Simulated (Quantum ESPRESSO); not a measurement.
# Tuning a hybrid functional on LiF (Griceite)

Aim: the gap of LiF (Griceite) for a series of mixing parameters, and the slope.

Calculated with Quantum ESPRESSO 7.5; DFT PBE, scalar-relativistic, plane waves, PseudoDojo norm-conserving pseudopotentials, table sr-pbe-0.4.1-standard, in the first sound run; inputs show where later runs differ.

### Step 1. Set-up

The structure is cubic, space group Fm-3m (No. 225). Conventional cell: a = 4.028 Å, b = 4.028 Å, c = 4.028 Å, α = 90.00°, β = 90.00°, γ = 90.00°. Li has 6 F at 2.01 Å nearest. Nearest to F lie 6 Li at 2.01 Å. Farther neighbours and most contacts between anions are not listed.

### Step 2. Ground state

The semilocal ground state, on a finer mesh, as the point of departure.

Input file scf.in:

```
&control
   calculation = 'scf'
   prefix = 'x'
   outdir = './tmp'
   pseudo_dir = './pseudo'
   tprnfor = .true.
   tstress = .true.
/
&system
   ibrav = 0
   nat = 2
   ntyp = 2
   ecutwfc = 84.0
   occupations = 'fixed'
   nbnd = 7
/
&electrons
   conv_thr = 1.0d-12
   mixing_beta = 0.7
   electron_maxstep = 100
/
ATOMIC_SPECIES
 Li      6.9400  Li.upf
 F      18.9984  F.upf
CELL_PARAMETERS angstrom
     0.000000000    2.014000000    2.014000000
     2.014000000    0.000000000    2.014000000
     2.014000000    2.014000000    0.000000000
ATOMIC_POSITIONS crystal
 Li     0.000000000   0.000000000   0.000000000
 F      0.500000000   0.500000000   0.500000000
K_POINTS automatic
 10 10 10 0 0 0
```

Command:

```
$ OMP_NUM_THREADS=1 mpirun -n 8 pw.x -nk 8 -in scf.in > scf.out
```

Output:

```text
Program PWSCF v.7.5

     This program is part of the open-source Quantum ESPRESSO suite
     for quantum simulation of materials; please cite
         "P. Giannozzi et al., J. Phys.:Condens. Matter 21 395502 (2009);
         "P. Giannozzi et al., J. Phys.:Condens. Matter 29 465901 (2017);
         "P. Giannozzi et al., J. Chem. Phys. 152 154105 (2020);
     in publications or presentations arising from this work. More details at

     Message from routine setup:
     using ibrav=0 with symmetry is DISCOURAGED, use correct ibrav instead

     G-vector sticks info
     --------------------
     sticks:   dense  smooth     PW     G-vecs:    dense   smooth      PW
     Sum         673     673    211                11575    11575    1989

     Using Slab Decomposition

     bravais-lattice index     =            0
     lattice parameter (alat)  =       5.3824  a.u.
     unit-cell volume          =     110.2567 (a.u.)^3
     number of atoms/cell      =            2
     number of atomic types    =            2
     number of electrons       =        10.00
     number of Kohn-Sham states=            7
     kinetic-energy cutoff     =      84.0000  Ry
     charge density cutoff     =     336.0000  Ry
     scf convergence threshold =      1.0E-12
     mixing beta               =       0.7000
     number of iterations used =            8  plain     mixing
     Exchange-correlation= PBE
                           (   1   4   3   4   0   0   0)

     celldm(1)=   5.382367  celldm(2)=   0.000000  celldm(3)=   0.000000
     celldm(4)=   0.000000  celldm(5)=   0.000000  celldm(6)=   0.000000

     crystal axes: (cart. coord. in units of alat)
               a(1) = (   0.000000   0.707107   0.707107 )
               a(2) = (   0.707107   0.000000   0.707107 )
               a(3) = (   0.707107   0.707107   0.000000 )

     reciprocal axes: (cart. coord. in units 2 pi/alat)
               b(1) = ( -0.707107  0.707107  0.707107 )
               b(2) = (  0.707107 -0.707107  0.707107 )
               b(3) = (  0.707107  0.707107 -0.707107 )

     PseudoPot. # 1 for Li read from file:
     ./pseudo/Li.upf
     Pseudo is Norm-conserving, Zval =  3.0
     Using radial grid of 1944 points,  4 beta functions with:
                l(1) =   0
                l(2) =   0
                l(3) =   1
                l(4) =   1

     PseudoPot. # 2 for F  read from file:
     ./pseudo/F.upf
     Pseudo is Norm-conserving + core correction, Zval =  7.0
     Using radial grid of  832 points,  5 beta functions with:
                l(1) =   0
                l(2) =   0
                l(3) =   1
                l(4) =   1
                l(5) =   2

     atomic species   valence    mass     pseudopotential
     Li                3.00     6.94000     Li( 1.00)
     F                 7.00    18.99840     F ( 1.00)

     48 Sym. Ops., with inversion, found

   Cartesian axes

     site n.     atom                  positions (alat units)
         1        Li     tau(   1) = (   0.0000000   0.0000000   0.0000000  )
         2        F      tau(   2) = (   0.7071068   0.7071068   0.7071068  )

     number of k points=    47
                       cart. coord. in units 2pi/alat
        k(    1) = (   0.0000000   0.0000000   0.0000000), wk =   0.0020000
        k(    2) = (   0.0707107   0.0707107  -0.0707107), wk =   0.0160000
        k(    3) = (   0.1414214   0.1414214  -0.1414214), wk =   0.0160000
        k(    4) = (   0.2121320   0.2121320  -0.2121320), wk =   0.0160000
        k(    5) = (   0.2828427   0.2828427  -0.2828427), wk =   0.0160000
        k(    6) = (  -0.3535534  -0.3535534   0.3535534), wk =   0.0080000
        k(    7) = (   0.1414214  -0.0000000   0.0000000), wk =   0.0120000
        k(    8) = (   0.2121320   0.0707107  -0.0707107), wk =   0.0480000
        k(    9) = (   0.2828427   0.1414214  -0.1414214), wk =   0.0480000
        k(   10) = (   0.3535534   0.2121320  -0.2121320), wk =   0.0480000
        k(   11) = (  -0.2828427  -0.4242641   0.4242641), wk =   0.0480000
        k(   12) = (  -0.2121320  -0.3535534   0.3535534), wk =   0.0480000
        k(   13) = (  -0.1414214  -0.2828427   0.2828427), wk =   0.0480000
        k(   14) = (  -0.0707107  -0.2121320   0.2121320), wk =   0.0480000
        k(   15) = (   0.0000000  -0.1414214   0.1414214), wk =   0.0240000
        k(   16) = (   0.2828427  -0.0000000   0.0000000), wk =   0.0120000
[...]
k(   40) = (   0.0000000  -0.2828427   0.4242641), wk =   0.0480000
        k(   41) = (  -0.1414214  -0.5656854   0.7071068), wk =   0.0480000
        k(   42) = (  -0.0707107  -0.4949747   0.6363961), wk =   0.0960000
        k(   43) = (   0.0000000  -0.4242641   0.5656854), wk =   0.0480000
        k(   44) = (  -0.7071068   0.1414214   0.0000000), wk =   0.0240000
        k(   45) = (  -0.1414214  -0.4242641   0.7071068), wk =   0.0480000
        k(   46) = (  -0.0707107  -0.3535534   0.6363961), wk =   0.0480000
        k(   47) = (  -0.7071068   0.2828427   0.0000000), wk =   0.0240000

     Dense  grid:    11575 G-vectors     FFT dimensions: (  32,  32,  32)

     Initial potential from superposition of free atoms

     starting charge       9.9954, renormalised to      10.0000
     Starting wfcs are    6 randomized atomic wfcs +    1 random wfcs

     per-process dynamical memory:    11.4 Mb

     Self-consistent Calculation

     iteration #  1     ecut=    84.00 Ry     beta= 0.70
     Davidson diagonalization with overlap
     ethr =  1.00E-02,  avg # of iterations =  3.6

     total energy              =     -63.93416895 Ry
     estimated scf accuracy    <       0.11961600 Ry

     iteration #  2     ecut=    84.00 Ry     beta= 0.70
     Davidson diagonalization with overlap
     ethr =  1.20E-03,  avg # of iterations =  2.0

     total energy              =     -63.96793679 Ry
     estimated scf accuracy    <       0.07094331 Ry

     iteration #  3     ecut=    84.00 Ry     beta= 0.70
     Davidson diagonalization with overlap
     ethr =  7.09E-04,  avg # of iterations =  2.0

     total energy              =     -63.98225534 Ry
     estimated scf accuracy    <       0.00059257 Ry

     iteration #  4     ecut=    84.00 Ry     beta= 0.70
     Davidson diagonalization with overlap
     ethr =  5.93E-06,  avg # of iterations =  3.4

     total energy              =     -63.98232936 Ry
     estimated scf accuracy    <       0.00005055 Ry

     iteration #  5     ecut=    84.00 Ry     beta= 0.70
     Davidson diagonalization with overlap
     ethr =  5.06E-07,  avg # of iterations =  1.8

     total energy              =     -63.98233671 Ry
     estimated scf accuracy    <       0.00000065 Ry

     iteration #  6     ecut=    84.00 Ry     beta= 0.70
     Davidson diagonalization with overlap
     ethr =  6.48E-09,  avg # of iterations =  2.1

     total energy              =     -63.98233703 Ry
     estimated scf accuracy    <       0.00000011 Ry

     iteration #  7     ecut=    84.00 Ry     beta= 0.70
     Davidson diagonalization with overlap
     ethr =  1.13E-09,  avg # of iterations =  1.0

     total energy              =     -63.98233703 Ry
     estimated scf accuracy    <       0.00000001 Ry

     iteration #  8     ecut=    84.00 Ry     beta= 0.70
     Davidson diagonalization with overlap
     ethr =  1.05E-10,  avg # of iterations =  2.0

     total energy              =     -63.98233704 Ry
     estimated scf accuracy    <          1.2E-09 Ry

     iteration #  9     ecut=    84.00 Ry     beta= 0.70
     Davidson diagonalization with overlap
     ethr =  1.23E-11,  avg # of iterations =  1.1

     total energy              =     -63.98233704 Ry
     estimated scf accuracy    <          7.0E-11 Ry

     iteration # 10     ecut=    84.00 Ry     beta= 0.70
     Davidson diagonalization with overlap
     ethr =  6.95E-13,  avg # of iterations =  2.0

     total energy              =     -63.98233704 Ry
     estimated scf accuracy    <          1.5E-12 Ry

     iteration # 11     ecut=    84.00 Ry     beta= 0.70
     Davidson diagonalization with overlap
     ethr =  1.00E-13,  avg # of iterations =  2.1

     total energy              =     -63.98233704 Ry
     estimated scf accuracy    <          2.1E-12 Ry

     iteration # 12     ecut=    84.00 Ry     beta= 0.70
     Davidson diagonalization with overlap
     ethr =  1.00E-13,  avg # of iterations =  1.0

     End of self-consistent calculation

          k = 0.0000 0.0000 0.0000 (  1459 PWs)   bands (ev):

   -39.9374 -18.9853   0.9070   0.9070   0.9070  10.0216  24.8957

          k = 0.0707 0.0707-0.0707 (  1435 PWs)   bands (ev):

   -39.9318 -18.9468   0.6215   0.8843   0.8843  10.3133  22.2408

          k = 0.1414 0.1414-0.1414 (  1414 PWs)   bands (ev):

   -39.9172 -18.8435  -0.0631   0.8260   0.8260  10.9658  19.7671

          k = 0.2121 0.2121-0.2121 (  1429 PWs)   bands (ev):

   -39.8992 -18.7105  -0.8214   0.7563   0.7563  11.5257  18.2745

          k = 0.2828 0.2828-0.2828 (  1423 PWs)   bands (ev):

   -39.8846 -18.5983  -1.3865   0.7018   0.7018  11.7261  17.7283

          k =-0.3536-0.3536 0.3536 (  1458 PWs)   bands (ev):

   -39.8790 -18.5543  -1.5937   0.6814   0.6814  11.7353  17.6505

          k = 0.1414-0.0000 0.0000 (  1427 PWs)   bands (ev):

   -39.9300 -18.9330   0.6480   0.8092   0.8092  10.4320  23.0819

          k = 0.2121 0.0707-0.0707 (  1423 PWs)   bands (ev):

   -39.9185 -18.8487   0.1182   0.7086   0.7644  11.0239  20.3897

          k = 0.2828 0.1414-0.1414 (  1424 PWs)   bands (ev):

   -39.9018 -18.7218  -0.6055   0.6223   0.6758  11.7049  18.5138

          k = 0.3536 0.2121-0.2121 (  1436 PWs)   bands (ev):

   -39.8861 -18.5987  -1.2181   0.5506   0.5827  12.0891  17.6146

          k =-0.2828-0.4243 0.4243 (  1446 PWs)   bands (ev):

   -39.8776 -18.5298  -1.5305   0.4391   0.6032  12.1599  17.3735

          k =-0.2121-0.3536 0.3536 (  1433 PWs)   bands (ev):

   -39.8794 -18.5456  -1.4556   0.3854   0.6757  12.1393  17.3678

          k =-0.1414-0.2828 0.2828 (  1432 PWs)   bands (ev):

   -39.8909 -18.6389  -1.0173   0.4128   0.7735  11.9668  17.7128

          k =-0.0707-0.2121 0.2121 (  1418 PWs)   bands (ev):

   -39.9076 -18.7694  -0.3521   0.5204   0.8607  11.4436  18.8484

          k = 0.0000-0.1414 0.1414 (  1432 PWs)   bands (ev):

   -39.9233 -18.8857   0.2884   0.6986   0.9037  10.7488  20.7529

          k = 0.2828-0.0000 0.0000 (  1427 PWs)   bands (ev):

   -39.9110 -18.7834  -0.0566   0.5563   0.5563  11.5713  20.7192

          k = 0.3536 0.0707-0.0707 (  1431 PWs)   bands (ev):

[...]
k = 0.4243 0.1414-0.1414 (  1429 PWs)   bands (ev):

[...]
k =-0.2121-0.4950 0.4950 (  1437 PWs)   bands (ev):

[...]
k =-0.1414-0.4243 0.4243 (  1440 PWs)   bands (ev):

[...]
k =-0.0707-0.3536 0.3536 (  1434 PWs)   bands (ev):

[...]
k = 0.0000-0.2828 0.2828 (  1412 PWs)   bands (ev):

[...]
k = 0.4243 0.0000-0.0000 (  1435 PWs)   bands (ev):

[...]
k = 0.4950 0.0707-0.0707 (  1424 PWs)   bands (ev):

[...]
k =-0.1414-0.5657 0.5657 (  1440 PWs)   bands (ev):

[...]
k =-0.0707-0.4950 0.4950 (  1439 PWs)   bands (ev):

[...]
k =-0.0000-0.4243 0.4243 (  1448 PWs)   bands (ev):

[...]
k = 0.5657-0.0000 0.0000 (  1423 PWs)   bands (ev):

[...]
k =-0.0707-0.6364 0.6364 (  1433 PWs)   bands (ev):

[...]
k = 0.0000-0.5657 0.5657 (  1432 PWs)   bands (ev):

[...]
k =-0.7071 0.0000 0.0000 (  1428 PWs)   bands (ev):

[...]
k = 0.2828 0.1414 0.0000 (  1424 PWs)   bands (ev):

[...]
k = 0.3536 0.2121-0.0707 (  1430 PWs)   bands (ev):

[...]
k =-0.2828-0.4243 0.5657 (  1439 PWs)   bands (ev):

[...]
k =-0.2121-0.3536 0.4950 (  1442 PWs)   bands (ev):

[...]
k = 0.4243 0.1414-0.0000 (  1423 PWs)   bands (ev):

[...]
k =-0.2121-0.4950 0.6364 (  1433 PWs)   bands (ev):

[...]
k =-0.1414-0.4243 0.5657 (  1435 PWs)   bands (ev):

[...]
k =-0.0707-0.3536 0.4950 (  1440 PWs)   bands (ev):

[...]
k = 0.0000-0.2828 0.4243 (  1433 PWs)   bands (ev):

   -39.8786 -18.5069  -1.0296  -0.3805   0.5516  13.3015  16.7750

          k =-0.1414-0.5657 0.7071 (  1439 PWs)   bands (ev):

   -39.8696 -18.3738  -1.6484  -0.1991   0.0918  14.8136  17.1149

          k =-0.0707-0.4950 0.6364 (  1433 PWs)   bands (ev):

   -39.8648 -18.3301  -1.6248  -0.5385   0.1093  15.3701  16.3622

          k = 0.0000-0.4243 0.5657 (  1438 PWs)   bands (ev):

   -39.8651 -18.3478  -1.3033  -0.8809   0.2329  15.1309  15.9273

          k =-0.7071 0.1414 0.0000 (  1428 PWs)   bands (ev):

   -39.8636 -18.2981  -1.9080  -0.3005  -0.0145  15.7467  16.8669

          k =-0.1414-0.4243 0.7071 (  1452 PWs)   bands (ev):

   -39.8672 -18.3704  -1.3224  -0.7147   0.2294  14.8156  16.3285

          k =-0.0707-0.3536 0.6364 (  1434 PWs)   bands (ev):

   -39.8645 -18.3393  -1.2081  -0.9990   0.1848  15.2892  16.1016

          k =-0.7071 0.2828 0.0000 (  1436 PWs)   bands (ev):

   -39.8630 -18.3132  -1.4505  -0.8392   0.0973  15.8561  16.1892

     highest occupied, lowest unoccupied level (ev):     0.9070   10.0216

!    total energy              =     -63.98233704 Ry
     estimated scf accuracy    <          5.1E-15 Ry

     The total energy is the sum of the following terms:
     one-electron contribution =     -25.10760988 Ry
     hartree contribution      =      16.67873984 Ry
     xc contribution           =     -14.60519034 Ry
     ewald contribution        =     -40.94827666 Ry

     convergence has been achieved in  12 iterations

     Forces acting on atoms (cartesian axes, Ry/au):

     atom    1 type  1   force =    -0.00000000   -0.00000000    0.00000000
     atom    2 type  2   force =     0.00000000    0.00000000    0.00000000

     Total force =     0.000000     Total SCF correction =     0.000000

     Computing stress (Cartesian axis) and pressure

          total   stress  (Ry/bohr**3)                   (kbar)     P=       17.40
   0.00011828   0.00000000   0.00000000           17.40        0.00        0.00
   0.00000000   0.00011828   0.00000000            0.00       17.40        0.00
   0.00000000   0.00000000   0.00011828            0.00        0.00       17.40

     Writing all to output data dir ./tmp/x.save/ :
     XML data file, charge density, pseudopotentials, collected wavefunctions

   JOB DONE.
```

The job ended after 1.6 s (8 MPI ranks of Arm Neoverse V2, shared host; peak memory 0.08 GiB).

Numbers from this step:

- free energy: -870.5240 eV
- energy per atom: -435.2620 eV
- volume per atom: 8.169 Å³
- pressure: 1.740 GPa
- gap on the ground-state mesh: 9.115 eV

At this level the gap is 9.11 eV on the k-mesh of the self-consistent run, which can miss the band edges.

[end of part 1 of 3]

[Launcher and loader lines and one remark on files are left out of these logs.]

[Logs are printed without paths, hosts, clocks, repeated set-up lines and the standing remarks that a program may print on its own settings, such as how far it seeks lower states.]

[Hosts, paths, dates, database ids (printed as entryN), source tags and the programs' standing remarks are cut or masked in the printed files.]
